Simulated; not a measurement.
## H_O in CaO (Fm-3m), charge +2

How does the lattice of CaO (Fm-3m) respond to H_O at charge +2, and which states lie at the filling edge? The model is a cell of 54 host atoms with 1 O taken out and 1 H put in.

Program: an electronic-structure code. Level of theory: plane-wave PAW DFT, r2SCAN; relaxation and single points of a defect supercell at fixed charge in a uniform background. Results are calculated unless marked as measured.

Most raw output is cut from this account.

### Step 1. The structure

The cell holds 54 atoms: 27 Ca, 26 O and 1 H. Cell: a = 10.173 Å, b = 10.173 Å, c = 10.173 Å, α = 60.0°, β = 60.0°, γ = 60.0°. It derives from CaO (space group Fm-3m). Nearest the centre at fractional (0.500, 0.500, 0.500): H28 at 0.00 Å, Ca51 at 2.40 Å, Ca47 at 2.40 Å, Ca35 at 2.40 Å, Ca45 at 2.40 Å, Ca29 at 2.40 Å, Ca33 at 2.40 Å, O22 at 3.39 Å. The cell carries charge +2.

Screening for the image-charge correction: ε∞ = 3.85, ε0 = 16.67, computed on the host (DFPT, PBEsol, on the r2SCAN cell), and a cell off the functional's own equilibrium shifts the ionic part.

The cell's shortest repeat is 10.2 Å.

The run is spin-polarised, with the moment locked to 1 μB.

### Step 2. Geometry, r2SCAN

Random displacements of about 0.05 Å break the site symmetry at the start, so that the relaxation can reach a distorted minimum if there is one. Forces are taken at one point at (¼, ¼, ¼). The cell holds 2 electrons fewer than the neutral one, with a uniform background that keeps it neutral on the whole. The electron count is odd, so at least one spin is unpaired; this run locks the moment at 1 μB.

qp2_M1.relax/input.yaml

```yaml
crystal:
  lattice:
    - [0.0, 7.19307716, 7.19307716]
    - [7.19307716, 0.0, 7.19307716]
    - [7.19307716, 7.19307716, 0.0]
  atoms:
    - { symbol: Ca, position: [0.0, 0.0, 0.0] }
    - { symbol: O, position: [0.16666667, 0.16666667, 0.16666667] }
    - { symbol: Ca, position: [0.0, 0.0, 0.33333333] }
    - { symbol: O, position: [0.16666667, 0.16666667, 0.5] }
    - { symbol: Ca, position: [0.0, 0.0, 0.66666667] }
    - { symbol: O, position: [0.16666667, 0.16666667, 0.83333333] }
    - { symbol: Ca, position: [0.0, 0.33333333, 0.0] }
    - { symbol: O, position: [0.16666667, 0.5, 0.16666667] }
    - { symbol: Ca, position: [0.0, 0.33333333, 0.33333333] }
    - { symbol: O, position: [0.16666667, 0.5, 0.5] }
    - { symbol: Ca, position: [0.0, 0.33333333, 0.66666667] }
    - { symbol: O, position: [0.16666667, 0.5, 0.83333333] }
    - { symbol: Ca, position: [0.0, 0.66666667, 0.0] }
    - { symbol: O, position: [0.16666667, 0.83333333, 0.16666667] }
    - { symbol: Ca, position: [0.0, 0.66666667, 0.33333333] }
    - { symbol: O, position: [0.16666667, 0.83333333, 0.5] }
    - { symbol: Ca, position: [0.0, 0.66666667, 0.66666667] }
    - { symbol: O, position: [0.16666667, 0.83333333, 0.83333333] }
    - { symbol: Ca, position: [0.33333333, 0.0, 0.0] }
    - { symbol: O, position: [0.5, 0.16666667, 0.16666667] }
    - { symbol: Ca, position: [0.33333333, 0.0, 0.33333333] }
    - { symbol: O, position: [0.5, 0.16666667, 0.5] }
    - { symbol: Ca, position: [0.33333333, 0.0, 0.66666667] }
    - { symbol: O, position: [0.5, 0.16666667, 0.83333333] }
    - { symbol: Ca, position: [0.33333333, 0.33333333, 0.0] }
    - { symbol: O, position: [0.5, 0.5, 0.16666667] }
    - { symbol: Ca, position: [0.33333333, 0.33333333, 0.33333333] }
    - { symbol: H, position: [0.5, 0.5, 0.5] }
    - { symbol: Ca, position: [0.33333333, 0.33333333, 0.66666667] }
    - { symbol: O, position: [0.5, 0.5, 0.83333333] }
    - { symbol: Ca, position: [0.33333333, 0.66666667, 0.0] }
    - { symbol: O, position: [0.5, 0.83333333, 0.16666667] }
    - { symbol: Ca, position: [0.33333333, 0.66666667, 0.33333333] }
    - { symbol: O, position: [0.5, 0.83333333, 0.5] }
    - { symbol: Ca, position: [0.33333333, 0.66666667, 0.66666667] }
    - { symbol: O, position: [0.5, 0.83333333, 0.83333333] }
    - { symbol: Ca, position: [0.66666667, 0.0, 0.0] }
    - { symbol: O, position: [0.83333333, 0.16666667, 0.16666667] }
    - { symbol: Ca, position: [0.66666667, 0.0, 0.33333333] }
    - { symbol: O, position: [0.83333333, 0.16666667, 0.5] }
    - { symbol: Ca, position: [0.66666667, 0.0, 0.66666667] }
    - { symbol: O, position: [0.83333333, 0.16666667, 0.83333333] }
    - { symbol: Ca, position: [0.66666667, 0.33333333, 0.0] }
    - { symbol: O, position: [0.83333333, 0.5, 0.16666667] }
    - { symbol: Ca, position: [0.66666667, 0.33333333, 0.33333333] }
    - { symbol: O, position: [0.83333333, 0.5, 0.5] }
    - { symbol: Ca, position: [0.66666667, 0.33333333, 0.66666667] }
    - { symbol: O, position: [0.83333333, 0.5, 0.83333333] }
    - { symbol: Ca, position: [0.66666667, 0.66666667, 0.0] }
    - { symbol: O, position: [0.83333333, 0.83333333, 0.16666667] }
    - { symbol: Ca, position: [0.66666667, 0.66666667, 0.33333333] }
    - { symbol: O, position: [0.83333333, 0.83333333, 0.5] }
    - { symbol: Ca, position: [0.66666667, 0.66666667, 0.66666667] }
    - { symbol: O, position: [0.83333333, 0.83333333, 0.83333333] }
  host:
    repeats: [3, 3, 3]
    atoms:
      - { symbol: Ca, position: [0.0, 0.0, 0.0] }
      - { symbol: O, position: [0.5, 0.5, 0.5] }
total_charge: 2
basis:
  ecutwfc: 500
  xc_grid: 2
hamiltonian:
  xc: r2scan
  pseudopotentials: { kind: paw, paw: { folder: soft_1 } }
kpoints:
  mp_grid: { grid: [1, 1, 1], shift: [0.25, 0.25, 0.25] }
magnetization:
  spin_polarized: true
  initial_magnetization: 1
  spin_locking: { lock_magnetization: hard }
scf:
  occupations: { method: fixed }
  max_iter: 100
output:
  forces: true
  charged_corrections:
    epsilon: 3.85
    static_epsilon: 16.67
    defect_position: [0.5, 0.5, 0.5]
relax:
  f_tol: 0.02
  max_steps: 80
  random_displacement: { amplitude: 0.05, seed: 1967 }
checkpoint:
  write: "../qp2_M1.relax.run"
  compress: false
  write_wavefunctions: true
  write_every: 100000
```

On the command line:

```bash
dft run input.yaml --threads 4 --pin off --max-ram 15073MiB --backend cpu --events-out ev --progress --plain --runs-dir out
```

Wall time 4.5 min (4 threads of Arm Neoverse V1, shared host); peak memory 3.1 GiB; 18 min of CPU time.

Relaxation path:

```
step  energy less that of the first step (eV)  largest force component (eV/Å)
   1                                   0.0000                          1.8632
   2                                  -0.8800                          0.7658
   3                                  -1.1095                          0.0505
   4                                  -1.1118                          0.0229
   5                                  -1.1118                          0.0128
```

The atoms that moved most (Å, from the sites as typed, ahead of the random displacement, the mean shift of all atoms taken out):

```csv
atom,dx,dy,dz,length
Ca51,0.001,0.001,0.097,0.097
Ca29,-0.001,-0.001,-0.097,0.097
Ca45,-0.095,-0.001,-0.001,0.095
Ca47,0.001,0.095,0.001,0.095
Ca33,-0.001,-0.094,-0.001,0.094
Ca35,0.094,0.001,0.001,0.094
O30,-0.019,-0.019,0.001,0.027
O26,0.019,0.019,-0.001,0.027
```

The largest force component ends at 0.0128 eV/Å, within the tolerance of 0.02 eV/Å. The energy fell by 1.11 eV, counted from the randomly displaced start.

Neighbours of H28 at the end:

| atom | distance (Å) |
| --- | --- |
| Ca47 | 2.492 |
| Ca45 | 2.492 |
| Ca33 | 2.493 |
| Ca35 | 2.493 |
| Ca29 | 2.494 |
| Ca51 | 2.495 |
| O26 | 3.364 |
| O30 | 3.364 |
| O44 | 3.365 |
| O12 | 3.365 |
| O46 | 3.365 |
| O10 | 3.366 |
| O24 | 3.367 |
| O40 | 3.367 |
| O22 | 3.367 |
| O32 | 3.368 |

### Step 3. Levels and charges at this geometry

Defect states can disperse in a cell of this size, so the energy is taken again at a 2×2×2 shifted mesh, on the relaxed structure. This run also reports how far each state near the gap is spread, and the spin density at the nuclei.

The sampling is now a 2×2×2 shifted mesh.

qp2_M1.point/input.yaml

```yaml
crystal:
  checkpoint: "../qp2_M1.relax.run"
  host: checkpoint
total_charge: 2
basis:
  ecutwfc: 500
  xc_grid: 2
hamiltonian:
  xc: r2scan
  pseudopotentials: { kind: paw, paw: { folder: soft_1 } }
kpoints:
  mp_grid: { grid: [2, 2, 2], shift: [0.5, 0.5, 0.5] }
magnetization:
  spin_polarized: true
  initial_magnetization: 1
  spin_locking: { lock_magnetization: hard }
scf:
  occupations: { method: fermi_dirac, width: 0.01 }
  max_iter: 100
output:
  forces: true
  eigenvalues: true
  charged_corrections:
    epsilon: 3.85
    static_epsilon: 16.67
    defect_position: [0.5, 0.5, 0.5]
  eigenstates: { localisation: true }
  populations: true
  efg: {}
checkpoint:
  read: "../qp2_M1.relax.run"
  write: "../qp2_M1.point.run"
  compress: false
  write_wavefunctions: false
  write_every: 100000
```

Run time: 3.9 min. Hardware: 4 threads; peak memory 5.3 GiB.

Under r2SCAN at a 2×2×2 shifted mesh the largest force component on this structure is 0.04 eV/Å.

States next to the filling edge at the first k-point, on the run's own zero (eigenstates.tsv). The participation number counts the atoms that a state is spread over, of 54; bands count from 0.

| spin | band | energy (eV) | occupation | participation | largest share on | share |
| --- | --- | --- | --- | --- | --- | --- |
| down | 205 | 6.920 | 1.00 | 22.5 | O52 | 0.08 |
| down | 206 | 6.922 | 1.00 | 22.5 | O12 | 0.06 |
| down | 207 | 6.997 | 1.00 | 20.9 | O4 | 0.08 |
| down | 208 | 6.999 | 1.00 | 20.6 | O2 | 0.07 |
| down | 209 | 7.008 | 1.00 | 21.3 | O4 | 0.07 |
| down | 210 | 7.111 | 0.99 | 27.5 | O8 | 0.05 |
| down | 211 | 7.253 | 0.00 | 25.3 | O4 | 0.05 |
| down | 212 | 7.258 | 0.00 | 24.9 | O8 | 0.05 |
| down | 213 | 12.069 | 0.00 | 44.2 | Ca1 | 0.04 |
| down | 214 | 12.077 | 0.00 | 46.0 | Ca3 | 0.03 |
| down | 215 | 12.077 | 0.00 | 46.0 | Ca11 | 0.03 |
| up | 207 | 6.885 | 1.00 | 21.6 | O2 | 0.08 |
| up | 208 | 6.887 | 1.00 | 20.7 | O2 | 0.08 |
| up | 209 | 6.896 | 1.00 | 24.6 | O16 | 0.06 |
| up | 210 | 7.071 | 1.00 | 28.4 | O8 | 0.05 |
| up | 211 | 7.139 | 1.00 | 26.7 | O2 | 0.05 |
| up | 212 | 7.141 | 1.00 | 26.9 | O2 | 0.05 |
| up | 213 | 12.070 | 0.00 | 44.2 | Ca1 | 0.04 |
| up | 214 | 12.078 | 0.00 | 46.0 | Ca3 | 0.03 |
| up | 215 | 12.079 | 0.00 | 46.0 | Ca11 | 0.03 |
| up | 216 | 12.532 | 0.00 | 43.6 | Ca43 | 0.04 |
| up | 217 | 12.535 | 0.00 | 44.9 | Ca11 | 0.03 |

Valence electrons by atom (Löwdin), nearest atoms first, with the excess over far atoms of the same element, which can also hold differences between inequivalent host sites (the log counts sites from 0):

```csv
atom,distance from the centre (Å),electrons,excess
H28,0.00,1.657,-
Ca45,2.49,8.339,0.008
Ca47,2.49,8.339,0.008
Ca33,2.49,8.339,0.008
Ca29,2.49,8.338,0.007
Ca51,2.50,8.338,0.007
Ca35,2.50,8.339,0.008
O26,3.36,7.342,0.005
```

The largest moments in the atoms' spheres: O8 0.06, O36 0.06, O48 0.06, O20 0.06, O4 0.06, O52 0.06 μB.

Contact couplings A = (2/3) μ0 ge μB gN μN ρs / (2S h), for each element's most abundant magnetic isotope:

```csv
atom,isotope,distance from the centre (Å),contact spin density (e/Å³),A (MHz)
O8,17O,5.87,0.0548,-4.9
O36,17O,5.87,0.0547,-4.9
O48,17O,5.87,0.0547,-4.9
O20,17O,5.87,0.0546,-4.9
O4,17O,5.87,0.0545,-4.9
O52,17O,5.87,0.0545,-4.9
O54,17O,5.87,0.0544,-4.9
O2,17O,5.87,0.0544,-4.9
O22,17O,3.36,0.0353,-3.2
O34,17O,3.37,0.0352,-3.2
```

### Step 4. A twin run

The same structure is run with another model, to see what that does to the forces and levels; the change is named below.

qp2_M1.try0/input.yaml

```yaml
crystal:
  lattice:
    - [0.0, 7.19307716, 7.19307716]
    - [7.19307716, 0.0, 7.19307716]
    - [7.19307716, 7.19307716, 0.0]
  atoms:
    - { symbol: Ca, position: [-0.00038788, 0.00047864, 0.0001114] }
    - { symbol: O, position: [0.16609084, 0.16725953, 0.16633181] }
[... 19 atom lines left out ...]
    - { symbol: O, position: [0.49943224, 0.16935666, 0.50031811] }
[... 3 atom lines left out ...]
    - { symbol: O, position: [0.4995786, 0.50039912, 0.16947971] }
[... 1 atom line left out ...]
    - { symbol: H, position: [0.49965592, 0.50036976, 0.50012545] }
    - { symbol: Ca, position: [0.32622267, 0.32702416, 0.67341759] }
[... 3 atom lines left out ...]
    - { symbol: Ca, position: [0.32638023, 0.67356849, 0.32688487] }
[... 1 atom line left out ...]
    - { symbol: Ca, position: [0.32652837, 0.67373156, 0.67330178] }
[... 4 atom lines left out ...]
    - { symbol: O, position: [0.83064583, 0.1693628, 0.50013954] }
[... 3 atom lines left out ...]
    - { symbol: O, position: [0.83038877, 0.50067109, 0.16932492] }
    - { symbol: Ca, position: [0.67274405, 0.32715531, 0.32687601] }
    - { symbol: O, position: [0.83041029, 0.5007338, 0.49993518] }
    - { symbol: Ca, position: [0.67283, 0.32732027, 0.67338202] }
[... 3 atom lines left out ...]
    - { symbol: Ca, position: [0.67297948, 0.67395817, 0.32681955] }
[... 2 atom lines left out ...]
    - { symbol: O, position: [0.8330727, 0.83375081, 0.83390583] }
  host:
    repeats: [3, 3, 3]
    atoms:
      - { symbol: Ca, position: [0.0, 0.0, 0.0] }
      - { symbol: O, position: [0.5, 0.5, 0.5] }
  symmetry: { detect: false }
total_charge: 2
basis:
  ecutwfc: 500
  xc_grid: 2
hamiltonian:
  xc: r2scan
  dispersion: d3bj
  pseudopotentials: { kind: paw, paw: { folder: soft_1 } }
kpoints:
  mp_grid: { grid: [1, 1, 1], shift: [0.25, 0.25, 0.25] }
magnetization:
  spin_polarized: true
  initial_magnetization: 1
  spin_locking: { lock_magnetization: hard }
scf:
  occupations: { method: fixed }
  max_iter: 100
output:
  forces: true
  eigenvalues: true
  charged_corrections:
    epsilon: 3.85
    static_epsilon: 16.67
    defect_position: [0.5, 0.5, 0.5]
```

The job ended after 77 s (4 threads; peak memory 2.9 GiB; 5.1 min of CPU time).

The run converged with other settings, drawn as a test and not checked for convergence; the results below rest on the first set.

What was changed: crystal.symmetry = {"detect": false} and hamiltonian.dispersion = "d3bj".

From the caveats of place-levels on the r2SCAN run of this state at a 2×2×2 shifted mesh, each cut to its opening words:

- charge +2 (1 μB): how wide its charge is, is not read beside other atoms or cores, and a band state would take no correction
- charge +2 (1 μB): a band-filling correction moves a carrier to the host's band edge, which changes its energy by -0.366 eV
- charge +2 (1 μB): its alignment with the host at atomic sites is doubtful: the cell is too small to show whether the defect's potential has decayed: take a larger one
- charge +2 (1 μB): flagged: stability check not made

### Step 5. Outcome

```json
{
 "charge": "+2",
 "total moment": "1.00 μB, locked in the input",
 "energy gained in the first finished relaxation of this state as set up": "1.11 eV, from the randomly displaced start",
 "largest displacement from the ideal sites": "0.10 Å",
 "neighbours of H28": "Ca 2.49, Ca 2.49, Ca 2.49, Ca 2.49, Ca 2.49, Ca 2.50 Å",
 "move of H28 off its site": "0.00 Å",
 "states at the filling edge": "filled in part",
 "largest moment in an atom's sphere": "0.06 μB on O8; 7 others come within a tenth of that"
}
```

In words: At charge +2 the cell relaxes by 1.11 eV from its start (a figure that depends in part on that start) in its first finished relaxation; after the last one (r2SCAN) atoms stand up to 0.10 Å from the ideal sites. place-levels (r2SCAN) holds charge +2 at 1 μB, and puts (+2/+1) at 0.00 eV (with band filling) above the valence top, with a gap of 4.20 eV. The energy fell by 1.112 eV from the randomly displaced start; against the sites as typed, Ca51 ends farthest off, by 0.10 Å, once the mean shift is taken out. Against a neutral run at the same places, place-levels reads the difference in charge as wide (4.01 Å where it is widest against the cell, wide from 1.44 Å); the carrier so read can be that of either run. Under r2SCAN at a 2×2×2 shifted mesh, some levels at the filling edge are filled in part, under a smearing of 0.01 eV. Under r2SCAN at a 2×2×2 shifted mesh, the place-levels run that reads this state adds a band-filling term of -0.37 eV, which it does where it finds carriers beyond a band edge of the host. Under r2SCAN the spin or a carrier reads as spread out; as far as it is, those hyperfine couplings shrink as the cell grows and aren't those of a centre alone. What this leaves open: r2SCAN makes the gap too small and tends to spread out bound carriers.

[Logs are printed without paths, hosts, clocks, repeated set-up lines and the standing remarks that a program may print on its own settings, such as how far it seeks lower states.]

[Hosts, paths, dates, database ids (printed as entryN), source tags and the programs' standing remarks are cut or masked in the printed files.]

[A defect's name tells the site on which it was built; relaxed atoms can leave that site.]

[For some hosts the program warned that the k-mesh of the response run may be too coarse for force constants and the static dielectric constant; such warnings are not shown here.]
